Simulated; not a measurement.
# λ, α²F and ρ(T) of TePd (P6_3/mmc)

Wanted: the electron–phonon coupling λ, α²F(ω) and the phonon-limited resistivity of TePd (P6_3/mmc), on meshes from cheap to dear.

Calculated with an electronic-structure code; DFT PBEsol, scalar-relativistic, plane waves, PAW; PAW set soft_1.

**Measured values to reproduce.**

“PdTe a 4.5K Type II BCS Superconductor” (2014, arxiv:1411.1181) reports for PdTe, by low-temperature heat capacity fit (polycrystalline, solid-state reaction at 750 C): Sommerfeld coefficient γ (normal-state electronic specific heat coefficient) 6.01 mJ/(mol K²).

### 1. Set-up

It takes space group P6_3/mmc (No. 194, hexagonal). The conventional cell has a = 4.152 Å, b = 4.152 Å, c = 5.672 Å, α = 90.00°, β = 90.00°, γ = 120.00°. Te has 6 Pd at 2.79 Å nearest. Nearest to Pd lie 6 Te at 2.79 Å and 2 Pd at 2.84 Å. Farther neighbours and most contacts between anions are not listed.

### 2. Relaxation

Lattice constant and positions set the bands and the force constants, so the cell is relaxed first.

File input.yaml:

```yaml
crystal:
  lattice:
    - [4.1521, 0.0, 0.0]
    - [-2.07605, 3.5958240791, 0.0]
    - [0.0, 0.0, 5.6719]
  atoms:
    - { symbol: Te, position: [0.3333333333, 0.6666666667, 0.25] }
    - { symbol: Te, position: [0.6666666667, 0.3333333333, 0.75] }
    - { symbol: Pd, position: [0.0, 0.0, 0.0] }
    - { symbol: Pd, position: [0.0, 0.0, 0.5] }
kpoints:
  mp_grid: { grid: [9, 9, 6] }
hamiltonian:
  xc: pbesol
  pseudopotentials: { kind: paw, paw: { folder: soft_1 }, xc_functional: pbe }
scf:
  occupations: { method: gaussian, width: 0.1 }
output:
  forces: true
  stress: true
  eigenvalues: true
relax:
  adjacent_minimum: "off"
  f_tol: 0.005
  max_steps: 80
  cell: { stress_tol: 0.05 }
```

Command:

```
> dft run input.yaml --threads 16 --pin off --max-ram 92160MiB --backend cuda --events-out ev --progress --plain --runs-dir out --max-vram 78GiB
```

Numbers of over 12 decimals in the logs are rounded to 6 here.

Log:

```text
Engine: dft, aarch64-unknown-linux-gnu
Pseudopotentials: kind: paw
Pseudopotential: Te, paw, valence charge 16, recommended cutoff 420 eV (normal), soft_1/Te.paw
Pseudopotential: Pd, paw, valence charge 18, recommended cutoff 420 eV (normal), soft_1/Pd.paw
Functional definition: PBEsol
  exchange = pbesol_x
  correlation = pbesol_c
[...]
Crystal: 4 atoms, lattice volume = 84.683 Å³
Basis set: ecut = 420 eV, 1645 PW (Γ), exchange–correlation on 60×60×80 points (8 copies of the dense FFT grid, shifted against one another)
Bands: 41, of which v1, the nominal top of the filled ones, is band 34 counted from 1 (33 counted from 0)
Symmetry: 24 space group operations
Space group: P63/mmc (ITA 194), of the structure as read, at distance tolerance 4.4e-5 Å
k-points: 48 of 486
Non-local potential: Te, projectors of the file, l = 0: 2, l = 1: 2, l = 2: 2, l = 3: 1
Non-local potential: Pd, projectors of the file, l = 0: 2, l = 1: 2, l = 2: 2, l = 3: 1
PAW form: soft (Blöchl's): semilocal exchange-correlation on the pseudo side does not see the compensation charge
PAW frozen core: Te, regenerated for the run's functional, and the local potential with it (the file was generated under x = pbe(κ = 0.804, μ = 0.219515), c = pbe(β = 0.066725))
PAW frozen core: Pd, regenerated for the run's functional, and the local potential with it (the file was generated under x = pbe(κ = 0.804, μ = 0.219515), c = pbe(β = 0.066725))
PAW one-centre angular grid: Te, 590 points (default); XC on 64 Gauss nodes
PAW one-centre angular grid: Pd, 590 points (default); XC on 64 Gauss nodes
Initial density: superposition of atomic densities (chi_scale 0.1, normalization cell, long waves kept (reshape's long-wave potential 0.00 eV rms))
Initial wavefunctions: pseudopotential atomic-orbital guess
[...]
Functional: x = pbesol(κ = 0.804, μ = 0.123457), c = pbesol(β = 0.046)
SCF iter   1: F=—  HF=-27622.814973 eV  |F-HF|=—  |Δ(HF+E_count)|=         —  Δρ=1.47e-1  dr2=2.67e1  ethr=3.10e-3  ⟨swp⟩=9.5  Hψ=9351  notcnv=0
preconditioner: auto → Kerker (q_TF=auto, 2.630 Å⁻¹)  [metal: Δε(μ)=0.019 eV  Ē_g=8.099 eV  σ=0.100 eV  W_gap=0.11  n_scr=22 (ndim 8)  ℏωp=22.8 eV  f_vac=0.009  D(μ)=3.42/eV (n_scr^D=22)]
SCF iter   2: F=—  HF=-27619.069322 eV  |F-HF|=—  |Δ(HF+E_count)|=    3.75e0  Δρ=6.01e-2  dr2=5.11e0  ethr=3.10e-3  ⟨swp⟩=3.0  Hψ=4448  notcnv=0  defer=48
[...]
SCF iter   9: F=-27618.125084 eV  HF=-27618.125084 eV  |F-HF|=2.18e-9  |Δ(HF+E_count)|=   1.59e-7  Δρ=5.47e-6  dr2=2.71e-8  ethr=1.47e-10  ⟨swp⟩=10.7  Hψ=9531  notcnv=0
SCF 1 converged in 9 iterations: F = -27618.125084 eV  dr2 = 2.71e-8
  greatest PAW one-centre occupation: 0.999 electrons in one spin orbital (limit 2), on the Pd atom at site 3 (counted from 0), in its partial waves of l = 0
relax step   1: F+E_penalty+E_count = -27618.12508368 eV  Δ(F+E_penalty+E_count) = +0.000e0 eV  max|allowed force component| = 3.932e-17 eV/Å  Δτ_max = 0.0000 Å  P = -0.896 GPa  Ω = 84.683 Å³  (9 SCF iters, dr2 threshold 1.00e-7 eV, accepted)
[...]
Crystal: 4 atoms, lattice volume = 82.939 Å³
Basis set: ecut = 420 eV, 1615 PW (Γ), exchange–correlation on 60×60×80 points (8 copies of the dense FFT grid, shifted against one another)
[...]
iter 1 solved again at ethr=8.37e-6 eV; its pass at ethr=3.10e-3 eV (dr2=5.69e-3 eV) is discarded
SCF iter   1: F=—  HF=-27618.125445 eV  |F-HF|=—  |Δ(HF+E_count)|=         —  Δρ=2.26e-3  dr2=5.68e-3  ethr=8.37e-6  ⟨swp⟩=2.0  Hψ=10938  notcnv=0
preconditioner: auto → LDOS  [metal: Δε(μ)=0.005 eV  Ē_g=8.828 eV  σ=0.100 eV  W_gap=0.03  n_scr=22 (ndim 8)  ℏωp=23.1 eV  f_vac=0.016  D(μ)=2.37/eV (n_scr^D=22)  β→1.0]
SCF iter   2: F=—  HF=-27618.124781 eV  |F-HF|=—  |Δ(HF+E_count)|=   6.63e-4  Δρ=9.86e-4  dr2=5.56e-4  ethr=8.35e-6  ⟨swp⟩=2.0  Hψ=2559  notcnv=0
[...]
SCF iter   5: F=-27618.124724 eV  HF=-27618.124724 eV  |F-HF|=1.44e-7  |Δ(HF+E_count)|=   2.10e-6  Δρ=1.42e-5  dr2=1.51e-7  ethr=5.88e-10  ⟨swp⟩=5.5  Hψ=9850  notcnv=0
SCF 2 converged in 5 iterations: F = -27618.124724 eV  dr2 = 1.51e-7
  greatest PAW one-centre occupation: 0.999 electrons in one spin orbital (limit 2), on the Pd atom at site 2 (counted from 0), in its partial waves of l = 0
relax step   2: F+E_penalty+E_count = -27618.12472389 eV  Δ(F+E_penalty+E_count) = +3.598e-4 eV  max|allowed force component| = 3.701e-17 eV/Å  Δτ_max = 0.0000 Å  P = +1.515 GPa  Ω = 82.939 Å³  energy of the carried Pulay correction = +4.750e-4 eV  (5 SCF iters, dr2 threshold 4.00e-7 eV, rejected (line search))
[...]
Crystal: 4 atoms, lattice volume = 84.060 Å³
[...]
iter 1 solved again at ethr=3.78e-6 eV; its pass at ethr=3.10e-3 eV (dr2=2.57e-3 eV) is discarded
[...]
SCF iter   7: F=-27618.129279 eV  HF=-27618.129279 eV  |F-HF|=7.28e-12  |Δ(HF+E_count)|=  9.90e-10  Δρ=1.73e-7  dr2=2.07e-11  ethr=1.00e-12  ⟨swp⟩=5.0  Hψ=10790  notcnv=0
SCF 3 converged in 7 iterations: F = -27618.129279 eV  dr2 = 2.07e-11
relax step   3: F+E_penalty+E_count = -27618.12927861 eV  Δ(F+E_penalty+E_count) = -4.195e-3 eV  max|allowed force component| = 1.318e-16 eV/Å  Δτ_max = 0.0000 Å  P = -0.082 GPa  Ω = 84.060 Å³  energy of the carried Pulay correction = +1.686e-4 eV  (7 SCF iters, accepted)
[...]
relax step   4: F+E_penalty+E_count = -27618.12951172 eV  Δ(F+E_penalty+E_count) = -2.331e-4 eV  max|allowed force component| = 3.585e-17 eV/Å  Δτ_max = 0.0000 Å  P = +0.021 GPa  Ω = 83.980 Å³  energy of the carried Pulay correction = +1.904e-4 eV  (4 SCF iters, dr2 threshold 2.16e-7 eV, accepted)
[...]
iter 1 solved again at ethr=1.12e-7 eV; its pass at ethr=3.10e-3 eV (dr2=7.61e-5 eV) is discarded
SCF iter   1: F=—  HF=-27618.128972 eV  |F-HF|=—  |Δ(HF+E_count)|=         —  Δρ=1.60e-5  dr2=3.81e-8  ethr=1.12e-7  ⟨swp⟩=3.0  Hψ=13691  notcnv=0
[...]
SCF iter   2: F=—  HF=-27618.129301 eV  |F-HF|=—  |Δ(HF+E_count)|=   3.29e-4  Δρ=2.99e-6  dr2=4.53e-9  ethr=5.61e-11  ⟨swp⟩=3.0  Hψ=3971  notcnv=0
SCF iter   3: F=—  HF=-27618.129301 eV  |F-HF|=—  |Δ(HF+E_count)|=   3.03e-9  Δρ=7.81e-7  dr2=3.91e-10  ethr=6.66e-12  ⟨swp⟩=2.0  Hψ=3214  notcnv=0
SCF iter   4: F=-27618.129301 eV  HF=-27618.129301 eV  |F-HF|=1.09e-11  |Δ(HF+E_count)|=  1.64e-10  Δρ=1.76e-7  dr2=1.41e-11  ethr=1.00e-12  ⟨swp⟩=8.2  Hψ=9739  notcnv=0
SCF 5 converged in 4 iterations: F = -27618.129301 eV  dr2 = 1.41e-11
relax step   5: F+E_penalty+E_count = -27618.12930149 eV  Δ(F+E_penalty+E_count) = +2.102e-4 eV  max|allowed force component| = 2.776e-17 eV/Å  Δτ_max = 0.0000 Å  P = +0.023 GPa  Ω = 83.980 Å³  stress off target by 2.56e-2 GPa  SCF on the basis re-selected at this cell (its energy is not comparable with the rows above)  (4 SCF iters)
basis re-selected at this cell: Δ(F+E_penalty+E_count) = +2.102e-4 eV, ΔP = +0.002 GPa vs the last step (what re-selecting the basis moved, of the pressure what is left beyond the Pulay correction that the steps carried, after the strain that the cell walked since its last selection, with what the two solves' SCF thresholds leave and, on support functions, any second-order correction that the steps lacked; it is no m [...]
SCF converged after 4 iterations
Free energy (F): -27618.129301 eV
Harris-Foulkes:  -27618.129301 eV  (|F-HF|=1.09e-11)
Internal energy: -27618.117193 eV  (E = F + TS)
E sigma→0 (E₀):  -27618.123247 eV
Entropy (-TS):   -0.012109 eV (-3.027 meV/atom)
Fermi energy:    14.892691 eV
--- Per-component energies (eV) ---
  E_band       = -821.997542
  E_kinetic    = 1246.738418
  E_local      = -7408.781018  (includes V_loc(G=0)·N_el)
  E_nonlocal   = 881.819223
  E_hartree    = 3329.552039
  E_xc         = -520.898901
  E_vxc        = -556.583160  (∫ρ·V_xc dr)
  E_paw        = -16677.146742  (= ΣΔE_a)
  E_vpaw       = -1644.295935  (= ΣTr[D̂ρ^β])
  E_aug_tail   = 0.000608  (compensation charges beyond the density's cutoff)
  E_ewald      = -8470.755493
  E_core_change = 1.354673  (= ΣΔE_core)
  E_smearing   = -0.012109  (= −TS)
  E_closure    = -0.000000  (closes the sum)
  Σ components = -27618.129301   (vs F -27618.129301, Δ=0.00e0)
--- Forces (eV/Å), atoms counted from 1 ---
  atom   1  Te    -0.00000000     0.00000000    -0.00000000
  atom   2  Te     0.00000000    -0.00000000     0.00000000
  atom   3  Pd    -0.00000000     0.00000000     0.00000000
  atom   4  Pd     0.00000000    -0.00000000     0.00000000
  max |Σ_I F_I| component: 1.85e-17 eV/Å
--- Stress (GPa, compression-positive) ---
        0.022043      -0.000000      -0.000000
       -0.000000       0.022043      -0.000000
       -0.000000      -0.000000       0.025629
  P = ⅓ Tr σ = 0.0232 GPa (0.232 kbar)
--- Band table (eV; the first three rows and the last of 48) ---
  k-point 0: bands = [... 30 lower, 13.7825, 13.7825, 14.7324, 15.4421, 16.6969, 16.6969, 17.1372, 18.2349, ... 3 higher]
  k-point 1: bands = [... 30 lower, 14.2504, 14.2504, 14.3179, 14.7592, 16.6044, 16.6044, 17.5425, 18.8104, ... 3 higher]
  k-point 2: bands = [... 30 lower, 13.5347, 13.6092, 15.0436, 15.0436, 16.3069, 16.3069, 18.4170, 19.5772, ... 3 higher]
  k-point 47: bands = [... 30 lower, 12.5770, 12.5770, 12.9358, 12.9358, 17.0643, 17.0643, 20.2796, 20.2796, ... 3 higher]
--- Relaxed structure (4 steps of the walk, 3 accepted, 1 SCFs on fresh bases) ---
  F+E_penalty+E_count = -27618.12930149 eV   max|allowed force component| = 2.776e-17 eV/Å   (the final SCF, on the basis selected at the relaxed cell)
  cell:  # Å, volume = 83.9796 Å³
    - [4.157540, 0.0, 0]
    - [-2.078770, 3.600535, 0]
    - [0, 0, 5.610099]
  atoms:
    - { symbol: Te, position: [0.333333, 0.666667, 0.25] }
    - { symbol: Te, position: [0.666667, 0.333333, 0.75] }
    - { symbol: Pd, position: [0, 0, 0] }
    - { symbol: Pd, position: [0, 0, 0.5] }
```

Wall time 3.7 s (1 × NVIDIA GB200 with 16 threads of Arm Neoverse V2, shared host); peak memory 1.1 GiB; 8.8 s of CPU time.

The steps of the relaxation:

```csv
step,energy less that of the first step (eV),largest force component (eV/Å),pressure (GPa),volume (Å³)
1,0.0000,0.0000,-0.90,84.68
2,0.0004,0.0000,1.51,82.94
3,-0.0042,0.0000,-0.08,84.06
4,-0.0044,0.0000,0.02,83.98
5*,-0.0042,0.0000,0.02,83.98
```

Relaxation steps marked * repeat the geometry before them on a plane-wave basis chosen anew for their cell, so energy and pressure can jump there. Relaxation step 2 was tried and not accepted.

The run keeps the 24 symmetry operations that it works with, so distortions that break them were not tested.

```
conventional cell, symmetrised  before  after  change
                         a (Å)   4.152  4.158  +0.1 %
                         b (Å)   4.152  4.158  +0.1 %
                         c (Å)   5.672  5.610  -1.1 %
              volume (Å³/atom)   21.17  20.99  -0.8 %
```

The relaxed structure:

```cif
data_structure
_symmetry_space_group_name_H-M 'P 1'
_symmetry_Int_Tables_number 1
_cell_length_a 4.1575
_cell_length_b 4.1575
_cell_length_c 5.6101
_cell_angle_alpha 90.000
_cell_angle_beta 90.000
_cell_angle_gamma 120.000
_cell_volume 83.98
loop_
_atom_site_label
_atom_site_type_symbol
_atom_site_fract_x
_atom_site_fract_y
_atom_site_fract_z
_atom_site_occupancy
Te1 Te 0.33333 0.66667 0.25000 1
Te2 Te 0.66667 0.33333 0.75000 1
Pd3 Pd 0.00000 0.00000 0.00000 1
Pd4 Pd 0.00000 0.00000 0.50000 1
```

This step gave:

```
pressure          : 0.02324 GPa
volume per atom   : 20.99 Å³/atom
metallic on mesh  : yes
gap on the k-mesh : 0 eV
```

The largest force is now zero by symmetry and the largest stress component 0.026 GPa.

### 3. Relaxing tightly for phonons

No force is left; the cell is relaxed once more with another smearing and tight thresholds.

input.yaml, the sections that differ from step 2:

```yaml
crystal:
  lattice:
    - [4.1575401137, 0.0, 0.0]
    - [-2.0787700568, 3.6005353557, 0.0]
    - [0.0, 0.0, 5.6100989874]
  atoms:
    - { symbol: Te, position: [0.3333333333, 0.6666666667, 0.25] }
    - { symbol: Te, position: [0.6666666667, 0.3333333333, 0.75] }
    - { symbol: Pd, position: [0.0, 0.0, 0.0] }
    - { symbol: Pd, position: [0.0, 0.0, 0.5] }
scf:
  occupations: { method: methfessel_paxton, width: 0.2 }
relax:
  adjacent_minimum: "off"
  f_tol: 0.001
  max_steps: 60
  cell: { stress_tol: 0.01 }
# kpoints, hamiltonian, output: as in step 2
```

Log:

```text
[the first part of the log is left out]
  E_aug_tail   = 0.000608  (compensation charges beyond the density's cutoff)
  E_ewald      = -8470.473770
  E_core_change = 1.354673  (= ΣΔE_core)
  E_smearing   = -0.002794  (= −TS)
  E_closure    = 0.000000  (closes the sum)
  Σ components = -27618.124979   (vs F -27618.124979, Δ=0.00e0)
[...]
--- Stress (GPa, compression-positive) ---
        0.000096      -0.000000       0.000000
       -0.000000       0.000096       0.000000
        0.000000       0.000000      -0.000084
  P = ⅓ Tr σ = 0.0000 GPa (0.000 kbar)
--- Band table (eV; the first three rows and the last of 48) ---
[...]
--- Relaxed structure (3 steps of the walk, 3 accepted, 1 SCFs on fresh bases) ---
[...]
cell:  # Å, volume = 83.9918 Å³
    - [4.157195, -2.8865033853224838e-11, 0.0]
    - [-2.078598, 3.600237, 0.0]
    - [0.0, 0.0, 5.611840]
  atoms:
    - { symbol: Te, position: [0.333333, 0.666667, 0.250000] }
    - { symbol: Te, position: [0.666667, 0.333333, 0.75] }
    - { symbol: Pd, position: [0, 0, 0] }
    - { symbol: Pd, position: [0, 0, 0.500000] }
```

It took 3.2 s on 1 × NVIDIA GB200 with 16 threads; peak memory 1.1 GiB.

Little changed from the start: no atom moved by 0.005 Å and no cell edge by 0.1 %.

This step gave:

```
pressure        : 3.58e-5 GPa
volume per atom : 21.00 Å³/atom
```

The largest force is now zero by symmetry and the largest stress component 9.6e-5 GPa, small enough for phonons.

(Continued in part 2 of 3.)

[Logs are printed without paths, hosts, clocks, repeated set-up lines and the standing remarks that a program may print on its own settings, such as how far it seeks lower states.]

[Hosts, paths, dates, database ids (printed as entryN), source tags and the programs' standing remarks are cut or masked in the printed files.]
